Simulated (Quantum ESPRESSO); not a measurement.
# Simulated XPS, UPS and emission spectra of TlBr, part 17 of 17

Aim: the valence spectrum of TlBr from He I to hard X-rays, and which orbitals make each feature.

Quantum ESPRESSO 7.5; DFT, PBE, plane waves, ultrasoft GBRV pseudopotentials, scalar-relativistic (the session's first sound run).

So far. Step 13 (Other settings: self-consistent run: diagonalization = …): Against step 2 (now other solver), the free energy stays within 0.05 meV an atom, the gap on the k-mesh stays at 1.86 eV and the pressure goes from 0.52 to 0.45 GPa. The two runs end at the same energy. Step 15 (Projected DOS and spectra: diagonalization = "paro"): The gap from the DOS mesh moves by 0.00 eV at most against the base run, so this change doesn't matter for them.

### Step 18. Projected DOS and spectra

Level of this step: DFT, PBE, plane waves, ultrasoft GBRV pseudopotentials, scalar-relativistic; changed: smearing = "mv", degauss = 0.01984, diagonalization = "rmm-davidson" (Quantum ESPRESSO).

projwfc.x splits the states by atom and shell, which the spectra need, since each shell has its own cross section.

projwfc.in

```
&projwfc
  prefix = 'pes'
  outdir = './tmp'
  filpdos = 'pes'
  ngauss = 0
  degauss = 0.00735
  DeltaE = 0.05
  Emin = -29.6
  Emax = 18.4
/
```

The run is started by

```bash
$ OMP_NUM_THREADS=1 mpirun -n 4 projwfc.x -nk 4 -in projwfc.in > projwfc.out
```

What it wrote:

```text
[banner, memory and clock lines left out]
Program PROJWFC v.7.5 starts

          URL

     ./tmp/pes.save/

     IMPORTANT: XC functional enforced from input :
     Exchange-correlation= PBE
                           (   1   4   3   4   0   0   0)
     Any further DFT definition will be discarded
     Please, verify this is what you really want

     G-vector sticks info

     Check: negative core charge=   -0.000005

     negative rho (up, down):  5.197E-02 0.000E+00

     Gaussian broadening (read from input): ngauss,degauss=   0    0.007350

     Calling projwave ....

  Problem Sizes
  natomwfc =           13
  nbnd     =           18
  nkstot   =           56
  npwx     =         1856
  nkb      =           36

     Atomic states used for projection
     (read from pseudopotential files):

     state #   1: atom   1 (Tl ), wfc  1 (l=2 m= 1)
     state #   2: atom   1 (Tl ), wfc  1 (l=2 m= 2)
     state #   3: atom   1 (Tl ), wfc  1 (l=2 m= 3)
     state #   4: atom   1 (Tl ), wfc  1 (l=2 m= 4)
     state #   5: atom   1 (Tl ), wfc  1 (l=2 m= 5)
     state #   6: atom   1 (Tl ), wfc  2 (l=0 m= 1)
     state #   7: atom   1 (Tl ), wfc  3 (l=1 m= 1)
     state #   8: atom   1 (Tl ), wfc  3 (l=1 m= 2)
     state #   9: atom   1 (Tl ), wfc  3 (l=1 m= 3)
     state #  10: atom   2 (Br ), wfc  1 (l=0 m= 1)
     state #  11: atom   2 (Br ), wfc  2 (l=1 m= 1)
     state #  12: atom   2 (Br ), wfc  2 (l=1 m= 2)
     state #  13: atom   2 (Br ), wfc  2 (l=1 m= 3)

 k =   0.0000000000  0.0000000000  0.0000000000
==== e(   1) =    -8.44610 eV ====
     psi = 0.922*[#  10]+0.078*[#   6]
    |psi|^2 = 1.000
==== e(   2) =    -4.81577 eV ====
     psi = 0.500*[#   1]+0.500*[#   4]
    |psi|^2 = 1.000
==== e(   3) =    -4.81577 eV ====
     psi = 0.500*[#   1]+0.500*[#   4]
    |psi|^2 = 1.000
==== e(   4) =    -4.63909 eV ====
     psi = 0.333*[#   2]+0.333*[#   3]+0.333*[#   5]
    |psi|^2 = 1.000
==== e(   5) =    -4.63909 eV ====
     psi = 0.333*[#   2]+0.333*[#   3]+0.333*[#   5]
    |psi|^2 = 1.000
==== e(   6) =    -4.63909 eV ====
     psi = 0.333*[#   2]+0.333*[#   3]+0.333*[#   5]
    |psi|^2 = 1.000
==== e(   7) =     0.63647 eV ====
     psi = 0.921*[#   6]+0.078*[#  10]
    |psi|^2 = 1.000
==== e(   8) =     3.98705 eV ====
     psi = 0.305*[#  11]+0.305*[#  12]+0.305*[#  13]+0.028*[#   7]+0.028*[#   8]
          +0.028*[#   9]
    |psi|^2 = 0.999
==== e(   9) =     3.98705 eV ====
     psi = 0.305*[#  11]+0.305*[#  12]+0.305*[#  13]+0.028*[#   7]+0.028*[#   8]
          +0.028*[#   9]
    |psi|^2 = 0.999
==== e(  10) =     3.98705 eV ====
     psi = 0.305*[#  11]+0.305*[#  12]+0.305*[#  13]+0.028*[#   7]+0.028*[#   8]
          +0.028*[#   9]
    |psi|^2 = 0.999
==== e(  11) =    12.31795 eV ====

    |psi|^2 = 0.000
==== e(  12) =    12.31795 eV ====

    |psi|^2 = 0.000
==== e(  13) =    12.51706 eV ====
     psi = 0.304*[#   7]+0.304*[#   8]+0.304*[#   9]+0.028*[#  11]+0.028*[#  12]
          +0.028*[#  13]
    |psi|^2 = 0.995
==== e(  14) =    12.51706 eV ====
     psi = 0.304*[#   7]+0.304*[#   8]+0.304*[#   9]+0.028*[#  11]+0.028*[#  12]
          +0.028*[#  13]
    |psi|^2 = 0.995
==== e(  15) =    12.51706 eV ====
     psi = 0.304*[#   7]+0.304*[#   8]+0.304*[#   9]+0.028*[#  11]+0.028*[#  12]
          +0.028*[#  13]
    |psi|^2 = 0.995
==== e(  16) =    16.44562 eV ====

    |psi|^2 = 0.001
[...]
k =   0.0000000000  0.0000000000  0.1000000000
[...]
psi = 0.901*[#  10]+0.062*[#   6]+0.012*[#   7]+0.012*[#   8]+0.012*[#   9]

[...]
psi = 0.500*[#   1]+0.500*[#   4]
[...]
psi = 0.499*[#   1]+0.499*[#   4]
[...]
psi = 0.333*[#   2]+0.333*[#   3]+0.333*[#   5]
[...]
psi = 0.333*[#   2]+0.333*[#   3]+0.333*[#   5]
[...]
psi = 0.333*[#   2]+0.333*[#   3]+0.333*[#   5]
[...]
psi = 0.871*[#   6]+0.074*[#  10]+0.015*[#  11]+0.015*[#  12]+0.015*[#  13]
          +0.003*[#   7]+0.003*[#   8]+0.003*[#   9]
[...]
psi = 0.307*[#  11]+0.307*[#  12]+0.307*[#  13]+0.026*[#   7]+0.026*[#   8]
          +0.026*[#   9]
[...]
psi = 0.307*[#  11]+0.307*[#  12]+0.307*[#  13]+0.026*[#   7]+0.026*[#   8]
          +0.026*[#   9]
[...]
psi = 0.289*[#  11]+0.289*[#  12]+0.289*[#  13]+0.033*[#   7]+0.033*[#   8]
          +0.033*[#   9]+0.024*[#   6]+0.005*[#  10]
[...]
psi = 0.229*[#   7]+0.229*[#   8]+0.229*[#   9]+0.036*[#   6]+0.025*[#  11]
          +0.025*[#  12]+0.025*[#  13]+0.015*[#  10]
[...]
psi = 0.303*[#   7]+0.303*[#   8]+0.303*[#   9]+0.026*[#  11]+0.026*[#  12]
          +0.026*[#  13]
[...]
psi = 0.303*[#   7]+0.303*[#   8]+0.303*[#   9]+0.026*[#  11]+0.026*[#  12]
          +0.026*[#  13]
[...]
psi = 0.054*[#   7]+0.054*[#   8]+0.054*[#   9]+0.007*[#   6]+0.004*[#  10]
          +0.004*[#  11]+0.004*[#  12]+0.004*[#  13]
[...]
psi = 0.002*[#   7]+0.002*[#   8]+0.002*[#   9]
[...]
psi = 0.002*[#   7]+0.002*[#   8]+0.002*[#   9]
[...]
k =   0.0000000000  0.0000000000  0.2000000000
[...]
psi = 0.868*[#  10]+0.035*[#   6]+0.032*[#   7]+0.032*[#   8]+0.032*[#   9]

[...]
psi = 0.500*[#   1]+0.500*[#   4]
[...]
psi = 0.499*[#   1]+0.499*[#   4]
[...]
psi = 0.333*[#   2]+0.333*[#   3]+0.333*[#   5]
[...]
psi = 0.333*[#   2]+0.333*[#   3]+0.333*[#   5]
[...]
psi = 0.333*[#   2]+0.333*[#   3]+0.333*[#   5]
[...]
+0.006*[#   7]+0.006*[#   8]+0.006*[#   9]
[...]
+0.020*[#   9]
[...]
+0.020*[#   9]
[...]
+0.043*[#   8]+0.043*[#   9]+0.018*[#  10]
[...]
+0.029*[#  11]+0.029*[#  12]+0.029*[#  13]
[...]
+0.020*[#  13]
[...]
+0.020*[#  13]
[...]
psi = 0.002*[#   7]+0.002*[#   8]+0.002*[#   9]
[...]
psi = 0.008*[#   7]+0.008*[#   8]+0.008*[#   9]
[...]
k =   0.0000000000  0.0000000000  0.3000000000
[...]
psi = 0.500*[#   1]+0.500*[#   4]
[...]
psi = 0.498*[#   1]+0.498*[#   4]+0.002*[#   6]
[...]
psi = 0.332*[#   2]+0.332*[#   3]+0.332*[#   5]
[...]
psi = 0.326*[#   2]+0.326*[#   3]+0.326*[#   5]+0.022*[#  10]
[...]
+0.031*[#   8]+0.031*[#   9]+0.001*[#   1]+0.001*[#   4]
[...]
psi = 0.004*[#   6]
[...]
+0.017*[#   7]+0.017*[#   8]+0.017*[#   9]+0.001*[#   1]+0.001*[#   4]

[...]
+0.017*[#   8]+0.017*[#   9]+0.009*[#  10]+0.003*[#   1]+0.003*[#   4]

[...]
+0.005*[#   9]+0.001*[#   2]+0.001*[#   3]+0.001*[#   5]
[...]
+0.017*[#   8]+0.017*[#   9]+0.003*[#   1]+0.003*[#   4]
[...]
psi = 0.498*[#   1]+0.498*[#   4]
[...]
+0.031*[#   8]+0.031*[#   9]+0.010*[#  10]+0.002*[#   1]+0.002*[#   4]

[...]
+0.006*[#   9]+0.005*[#   6]+0.001*[#   2]+0.001*[#   3]+0.001*[#   5]

[...]
psi = 0.500*[#   1]+0.500*[#   4]
[...]
+0.032*[#   8]+0.032*[#   9]+0.003*[#   1]+0.003*[#   4]
[...]
+0.002*[#   9]+0.001*[#   2]+0.001*[#   3]+0.001*[#   5]+0.001*[#  10]

[...]
+0.002*[#  10]+0.001*[#  11]+0.001*[#  12]+0.001*[#  13]
[...]
+0.002*[#  10]+0.001*[#  11]+0.001*[#  12]+0.001*[#  13]
[...]
+0.039*[#   8]+0.039*[#   9]+0.010*[#  10]+0.001*[#   1]+0.001*[#   4]

[...]
+0.041*[#   8]+0.041*[#   9]+0.002*[#   1]+0.002*[#   4]
[...]
psi = 0.499*[#   1]+0.499*[#   4]
[...]
psi = 0.002*[#   6]
[...]
psi = 0.499*[#   1]+0.499*[#   4]
[...]
+0.035*[#   8]+0.035*[#   9]+0.001*[#   1]+0.001*[#   4]
[...]
psi = 0.500*[#   1]+0.500*[#   4]
[...]
k =   0.2000000000  0.2000000000  0.3000000000
[...]
+0.026*[#   9]+0.001*[#   2]+0.001*[#   3]+0.001*[#   5]
[...]
psi = 0.004*[#   6]+0.003*[#   7]+0.003*[#   8]+0.003*[#   9]
[...]
k =   0.2000000000  0.2000000000  0.4000000000
[...]
+0.042*[#   8]+0.042*[#   9]+0.010*[#  10]+0.001*[#   1]+0.001*[#   4]

[...]
+0.008*[#   9]+0.002*[#   2]+0.002*[#   3]+0.002*[#   5]
[...]
psi = 0.003*[#   6]
[...]
k =   0.2000000000  0.2000000000 -0.5000000000
[...]
psi = 0.500*[#   1]+0.500*[#   4]
[...]
psi = 0.330*[#   2]+0.330*[#   3]+0.330*[#   5]+0.011*[#  10]
[...]
+0.043*[#   8]+0.043*[#   9]+0.002*[#   1]+0.002*[#   4]
[...]
psi = 0.319*[#   7]+0.319*[#   8]+0.319*[#   9]
[...]
psi = 0.002*[#  11]+0.002*[#  12]+0.002*[#  13]
[...]
psi = 0.003*[#   7]+0.003*[#   8]+0.003*[#   9]+0.002*[#  10]
[...]
psi = 0.003*[#   6]
[...]
psi = 0.002*[#   7]+0.002*[#   8]+0.002*[#   9]
[...]
k =   0.2000000000  0.3000000000  0.3000000000
[...]
psi = 0.330*[#   2]+0.330*[#   3]+0.330*[#   5]+0.010*[#  10]
[...]
+0.060*[#   9]+0.001*[#   2]+0.001*[#   3]+0.001*[#   5]
[...]
+0.022*[#   9]+0.003*[#   6]+0.002*[#   2]+0.002*[#   3]+0.002*[#   5]
[...]
psi = 0.002*[#   6]
[...]
psi = 0.008*[#   7]+0.008*[#   8]+0.008*[#   9]
[...]
k =   0.2000000000  0.3000000000  0.4000000000
[...]
psi = 0.329*[#   2]+0.329*[#   3]+0.329*[#   5]+0.012*[#  10]
[...]
+0.069*[#   9]+0.007*[#   6]+0.006*[#  10]
[...]
+0.006*[#   8]+0.006*[#   9]+0.002*[#   2]+0.002*[#   3]+0.002*[#   5]

[...]
+0.024*[#   8]+0.024*[#   9]+0.004*[#  10]
[...]
+0.056*[#  13]+0.010*[#  10]+0.002*[#   6]
[...]
+0.039*[#  12]+0.039*[#  13]+0.011*[#  10]
[...]
psi = 0.005*[#   7]+0.005*[#   8]+0.005*[#   9]
[...]
psi = 0.002*[#   7]+0.002*[#   8]+0.002*[#   9]
[...]
k =   0.2000000000  0.3000000000 -0.5000000000
[...]
psi = 0.329*[#   2]+0.329*[#   3]+0.329*[#   5]+0.014*[#  10]
[...]
+0.049*[#   8]+0.049*[#   9]+0.001*[#   1]+0.001*[#   4]
[...]
+0.003*[#   9]+0.002*[#   2]+0.002*[#   3]+0.002*[#   5]+0.001*[#  10]

[...]
+0.013*[#  13]
[...]
+0.002*[#  13]
[...]
psi = 0.004*[#   7]+0.004*[#   8]+0.004*[#   9]
[...]
k =   0.2000000000  0.4000000000  0.4000000000
[...]
+0.002*[#  11]+0.002*[#  12]+0.002*[#  13]+0.002*[#  10]
[...]
+0.001*[#  13]
[...]
psi = 0.328*[#   2]+0.328*[#   3]+0.328*[#   5]+0.014*[#  10]
[...]
psi = 0.499*[#   1]+0.499*[#   4]
[...]
+0.045*[#   8]+0.045*[#   9]+0.005*[#  10]
[...]
+0.074*[#   9]+0.001*[#   2]+0.001*[#   3]+0.001*[#   5]
[...]
+0.036*[#   8]+0.036*[#   9]+0.003*[#  10]
[...]
+0.006*[#   9]+0.001*[#   2]+0.001*[#   3]+0.001*[#   5]+0.001*[#  10]

[...]
+0.043*[#  13]+0.012*[#  10]
[...]
+0.070*[#  13]
[...]
+0.028*[#  12]+0.028*[#  13]+0.007*[#  10]
[...]
+0.001*[#  13]
[...]
+0.003*[#  13]
[...]
+0.004*[#  13]
[...]
psi = 0.007*[#   7]+0.007*[#   8]+0.007*[#   9]
[...]
k =   0.2000000000  0.4000000000 -0.5000000000
[...]
+0.005*[#   8]+0.005*[#   9]
[...]
+0.002*[#  13]+0.001*[#  10]
[...]
+0.001*[#  11]+0.001*[#  12]+0.001*[#  13]
[...]
psi = 0.328*[#   2]+0.328*[#   3]+0.328*[#   5]+0.016*[#  10]
[...]
psi = 0.499*[#   1]+0.499*[#   4]
[...]
psi = 0.709*[#   6]+0.055*[#  11]+0.055*[#  12]+0.055*[#  13]+0.040*[#   7]
          +0.040*[#   8]+0.040*[#   9]
    |psi|^2 = 0.998
==== e(   8) =     2.76477 eV ====
     psi = 0.253*[#  11]+0.253*[#  12]+0.253*[#  13]+0.077*[#   7]+0.077*[#   8]
          +0.077*[#   9]+0.004*[#  10]+0.001*[#   2]+0.001*[#   3]+0.001*[#   5]

    |psi|^2 = 0.999
==== e(   9) =     3.10562 eV ====
     psi = 0.241*[#   6]+0.204*[#  11]+0.204*[#  12]+0.204*[#  13]+0.047*[#   7]
          +0.047*[#   8]+0.047*[#   9]
    |psi|^2 = 0.998
==== e(  10) =     4.06261 eV ====
     psi = 0.328*[#  11]+0.328*[#  12]+0.328*[#  13]+0.002*[#   7]+0.002*[#   8]
          +0.002*[#   9]+0.001*[#   2]+0.001*[#   3]+0.001*[#   5]
    |psi|^2 = 0.994
==== e(  11) =     8.98180 eV ====
     psi = 0.273*[#   7]+0.273*[#   8]+0.273*[#   9]+0.045*[#  11]+0.045*[#  12]
          +0.045*[#  13]+0.002*[#   6]
    |psi|^2 = 0.956
==== e(  12) =     9.10735 eV ====
     psi = 0.236*[#   7]+0.236*[#   8]+0.236*[#   9]+0.077*[#  11]+0.077*[#  12]
          +0.077*[#  13]+0.010*[#  10]
    |psi|^2 = 0.948
==== e(  13) =    10.50336 eV ====
     psi = 0.282*[#   7]+0.282*[#   8]+0.282*[#   9]+0.046*[#   6]+0.023*[#  11]
          +0.023*[#  12]+0.023*[#  13]
    |psi|^2 = 0.963
==== e(  14) =    14.39739 eV ====
     psi = 0.002*[#   7]+0.002*[#   8]+0.002*[#   9]+0.001*[#  11]+0.001*[#  12]
          +0.001*[#  13]
    |psi|^2 = 0.010
==== e(  15) =    16.55285 eV ====
     psi = 0.009*[#   7]+0.009*[#   8]+0.009*[#   9]+0.004*[#  11]+
```

The job ended after 1.2 s (4 MPI ranks of Arm Neoverse V1, shared host; 4.4 s of CPU time).

The run finished with changed settings (smearing = "mv", degauss = 0.01984 and diagonalization = "rmm-davidson"); it serves as a test.

The two runs compared:

```tsv
quantity	this run	sound run	difference
share of occupied states in no projected shell (of the occupied states in the window)	0.0012	0.0015	-3.0e-4
```

### Step 19. Results

| Property | Result |
| --- | --- |
| least gap on the mesh and the path | 1.86 eV |
| strongest listed peak within 13 eV of the zero, at 1486.7 eV | 10.0 eV binding, mostly Tl 5d |
| strongest listed peak within 13 eV of the zero, at 21.2 eV | 1.0 eV binding, mostly Br 4p |
| Tl 5d centre of the filled part | -9.97 eV (10.0 states an atom) |
| PBE | gap 1.86 eV, highest Al Kα peak within 13 eV at 10.0 eV (Tl 5d) |
| spin–orbit | gap 1.25 eV, highest Al Kα peak within 13 eV at 9.1 eV (Tl 5d) |
| coarse-dos | gap 1.86 eV on a coarse mesh, an upper bound, highest Al Kα peak within 13 eV at 10.0 eV (Tl 5d) |
| other settings | gap 1.86 eV, highest Al Kα peak within 13 eV at 10.0 eV (Tl 5d) |

**Reading.** TlBr is an insulator or semiconductor at the base level (gap 1.86 eV), and its valence spectrum changes with photon energy as the shells' cross sections do. At 1486.7 eV the valence spectrum has its highest listed peak within 13 eV at 10.0 eV (Tl 5d). The shell named is the one with most of the intensity, cross sections included, not always the one with most states there. With spin-orbit coupling on, the gap moves from 1.86 to 1.25 eV. With spin-orbit coupling on, the gap on the path moves from 1.86 to 1.25 eV. With coarser mesh for the DOS, the gap stays within 0.02 eV. At 21.2 eV the area is led by Br 4p (95 %), at 5950 eV by Tl 5d (79 %), a shell that the model's window at 21.2 eV leaves out. These are Kohn–Sham levels; self-energy shifts and satellites are missing. Semilocal functionals underbind filled localised shells, so the Tl 5d peak should lie deeper in a measurement, and spin–orbit coupling splits d and f lines of heavy atoms. Each run has its own recipe for the spectra (widths, photon energies, in some runs the light), so peak heights and places can differ between runs for that reason too. Semilocal Kohn–Sham gaps are too small as a rule.

[Logs are printed without paths, hosts, clocks, repeated set-up lines and the standing remarks that a program may print on its own settings, such as how far it seeks lower states.]

[Hosts, paths, dates, database ids (printed as entryN), source tags and the programs' standing remarks are cut or masked in the printed files.]

[Maps of the electrostatic potential energy from the unnamed code leave out the sawtooth potential of an applied field or a dipole correction, so their vacuum need not be flat; work functions include it.]

[Peak lists hold at most the 14 tallest peaks of each spectrum; further lines can be left out.]
